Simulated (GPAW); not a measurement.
## SnTe: what the settings do to the optical spectrum

Settings are changed, step by step, from a base run on SnTe. The cell comes from an older database entry, whose edges can differ from later determinations, mostly by under a per cent.

Main program and level: GPAW 26.7.0; DFT, PBE, plane-wave PAW (GPAW data sets), scalar-relativistic, RPA, optical limit.

Most raw output is cut from this account.

The database entry behind the starting cell differs from later determinations by our own check (about 0.3 % short), so it need not match the best structure at ambient conditions.

**1. The structure**

The structure is cubic, space group Fm-3m (No. 225). Conventional cell: a = 6.302 Å, b = 6.302 Å, c = 6.302 Å, α = 90.00°, β = 90.00°, γ = 90.00°. Nearest to Te lie 6 Sn at 3.15 Å. Sn has 6 Te at 3.15 Å nearest. Farther neighbours and most contacts between anions are not listed.

**2. Ground state**

First the ground state: is it a metal or has it a gap?

This step: DFT, PBE, plane-wave PAW (GPAW data sets), scalar-relativistic, ground state (GPAW 26.7.0).

gs.py reads:

```python
from ase import Atoms
from ase.dft.bandgap import bandgap
from gpaw import GPAW, PW, FermiDirac

atoms = Atoms(['Te', 'Sn'],
              cell=[[0.000000000000, 3.150850000000, 3.150850000000],
                    [3.150850000000, 0.000000000000, 3.150850000000],
                    [3.150850000000, 3.150850000000, 0.000000000000]],
              scaled_positions=[[0.500000000000, 0.500000000000, 0.500000000000],
                                [0.000000000000, 0.000000000000, 0.000000000000]],
              pbc=[True, True, True])
atoms.calc = GPAW(mode=PW(500), xc='PBE', kpts={'size': (6, 6, 6), 'gamma': True},
                  occupations=FermiDirac(0.05), maxiter=150, txt='gs.txt')
print('energy (eV)', atoms.get_potential_energy())
print('Fermi level (eV)', atoms.calc.get_fermi_level())
print('valence electrons', atoms.calc.get_number_of_electrons())
print('gap (eV)', bandgap(atoms.calc, output=None)[0])
print('direct gap (eV)', bandgap(atoms.calc, direct=True, output=None)[0])
atoms.calc.write('gs.gpw')
```

Started as:

```console
$ OMP_NUM_THREADS=1 python gs.py
```

It took 6 s on 1 thread of Arm Neoverse V2, shared host; peak memory 0.14 GiB.

Numbers from this step:

| Quantity | Value |
| --- | --- |
| energy | -7.801 eV |
| Fermi energy | 6.521 eV |
| electrons | 20 |

The gap, 0.11 eV, is so small that the occupations stay smeared, and the carriers that the smearing makes get a Drude term.

**3. Bands for the response**

The response needs many more empty bands than the density does.

This step: DFT, PBE, plane-wave PAW (GPAW data sets), scalar-relativistic, bands at fixed density (GPAW 26.7.0).

nscf.py reads:

```python
from ase.dft.bandgap import bandgap
from gpaw import GPAW, FermiDirac

calc = GPAW('gs.gpw').fixed_density(kpts={'size': (10, 10, 10), 'gamma': True}, nbands=47, convergence={'bands': 41},
                                    occupations=FermiDirac(0.05), txt='nscf.txt')
print('gap (eV)', bandgap(calc, output=None)[0])
print('direct gap (eV)', bandgap(calc, direct=True, output=None)[0])
print('top band over the Fermi level (eV)', min(calc.get_eigenvalues(kpt=k)[40] for k in range(len(calc.get_ibz_k_points()))) - calc.get_fermi_level())
calc.write('full.gpw', mode='all')
```

Started as:

```console
$ OMP_NUM_THREADS=1 python nscf.py
```

Wall time 80 s (1 thread); peak memory 0.22 GiB.

**4. Dielectric function, RPA**

Local fields let the induced charge screen the field inside the cell, which as a rule lowers ε, most along directions where the density is uneven.

This step: DFT, PBE, plane-wave PAW (GPAW data sets), scalar-relativistic, RPA, optical limit (GPAW 26.7.0).

df.py reads:

```python
from gpaw.response.df import DielectricFunction

df = DielectricFunction('full.gpw', frequencies={'type': 'nonlinear', 'domega0': 0.03, 'omega2': 8},
                        ecut=60,
                        eta=0.1,
                        nbands=41,
                        rate=0.1,
                        txt='df.txt')
for direction in ['x']:
    df.get_dielectric_function(xc='RPA', direction=direction, filename=f'df_{direction}.csv')
```

Started as:

```console
$ OMP_NUM_THREADS=1 python df.py
```

The job ended after 14 s (1 thread; peak memory 0.3 GiB).

Numbers from this step:

- centre of weight of the strongest loss peak in the window: 14.76 eV

The Im ε, E ∥ x has structure finer than the step of the table below, so its rows give means over 0.5 eV, whole bins alone (the curve runs from 0.305 to 21.9 eV). Peaks (eV: height): 0.91: 80.5, 1.70: 93.9.

Sum at mesh points, not converged in k. The Im ε, E ∥ x by photon energy; means over each step:

```
photon energy (eV)  Im ε, E ∥ x
               1.0         57.5
               1.5         62.7
               2.0         42.8
               2.5         18.9
               3.0         11.8
               3.5         6.38
               4.0         3.89
               4.5         2.32
               5.0         2.38
               5.5         3.82
               6.0         3.85
               6.5         4.04
               7.0         3.66
               7.5         2.69
               8.0         1.94
               8.5         1.65
               9.0         1.41
               9.5         1.22
              10.0        0.997
              10.5        0.962
              11.0        0.716
              11.5        0.744
              12.0        0.581
              12.5        0.493
              13.0        0.560
              13.5        0.394
              14.0        0.316
              14.5        0.320
              15.0        0.274
              15.5        0.270
              16.0        0.278
              16.5        0.292
              17.0        0.370
              17.5        0.240
              18.0        0.240
              18.5        0.242
              19.0        0.202
              19.5        0.202
              20.0        0.181
              20.5        0.173
              21.0        0.162
              21.5        0.170
```

**5. ALDA kernel**

ALDA on top of RPA lets exchange and correlation respond too.

This step: DFT, PBE, plane-wave PAW (GPAW data sets), scalar-relativistic, linear-response TDDFT with the ALDA kernel, optical limit (GPAW 26.7.0).

Changes to df.py since step 4:

```diff
@@ -9,2 +9,2 @@
 for direction in ['x']:
-    df.get_dielectric_function(xc='RPA', direction=direction, filename=f'df_{direction}.csv')
+    df.get_dielectric_function(xc='ALDA', direction=direction, filename=f'df_{direction}.csv')
```

Started as:

```console
$ OMP_NUM_THREADS=1 python df.py
```

Run time: 16 s. Hardware: 1 thread; peak memory 0.77 GiB.

Numbers from this step:

```
centre of weight of the strongest loss peak in the window : 14.84 eV
```

The Im ε has structure finer than the step of the table below, so its rows give means over 0.5 eV, whole bins alone (the curve runs from 0.305 to 21.9 eV). Peaks (eV: height): base run 0.91: 80.5, 1.70: 93.9; ALDA kernel 0.91: 83.1, 1.70: 97.7.

The runs together. Im ε against photon energy; means over each step:

```
photon energy (eV)  base run  ALDA kernel
               1.0      57.5         59.4
               1.5      62.7         66.4
               2.0      42.8         42.2
               2.5      18.9         18.9
               3.0      11.8         11.8
               3.5      6.38         6.19
               4.0      3.89         3.77
               4.5      2.32         2.34
               5.0      2.38         2.52
               5.5      3.82         4.27
               6.0      3.85         4.24
               6.5      4.04         4.45
               7.0      3.66         3.77
               7.5      2.69         2.76
               8.0      1.94         1.90
               8.5      1.65         1.74
               9.0      1.41         1.42
               9.5      1.22         1.24
              10.0     0.997         1.01
              10.5     0.962        0.948
              11.0     0.716        0.714
              11.5     0.744        0.720
              12.0     0.581        0.558
              12.5     0.493        0.480
              13.0     0.560        0.525
              13.5     0.394        0.375
              14.0     0.316        0.304
              14.5     0.320        0.317
              15.0     0.274        0.275
              15.5     0.270        0.277
              16.0     0.278        0.288
              16.5     0.292        0.302
              17.0     0.370        0.353
              17.5     0.240        0.228
              18.0     0.240        0.233
              18.5     0.242        0.219
              19.0     0.202        0.189
              19.5     0.202        0.190
              20.0     0.181        0.169
              20.5     0.173        0.163
              21.0     0.162        0.153
              21.5     0.170        0.156
```

The centre of weight of the strongest loss peak stays at 14.8 eV, at about the same cost with the bands' step included (this step alone took 16 s, against 14 s).

**6. Results**

| Quantity | Value |
| --- | --- |
| centre of weight of the strongest loss peak in the window, first axis | 14.8 eV |

What this shows: The centre of weight of the loss peak changes by under 1 % in “ALDA kernel”. The carriers' damping of 0.1 eV is typed, not computed; it shapes the response at the lowest energies. Spin-orbit coupling is left out although heavy atoms are present. The gap is so small that the smearing puts carriers across it; at a true gap they would be absent, and excitons are missing too. GPAW's carrier term has the form −ωp²/(ω + i·rate)², which damps like twice the rate and fails at low energy, so the curves leave the lowest energies out. In the base run the sum runs over mesh points 0.17 Å⁻¹ apart with no interpolation, so peaks are partly noise of the mesh, and the Drude plasma energy, a sum over the Fermi surface, isn't converged.

[Machine, clock and banner lines and Python warnings are left out of the logs.]

[Logs are printed without paths, hosts, clocks, repeated set-up lines and the standing remarks that a program may print on its own settings, such as how far it seeks lower states.]

[Hosts, paths, dates, database ids (printed as entryN), source tags and the programs' standing remarks are cut or masked in the printed files.]
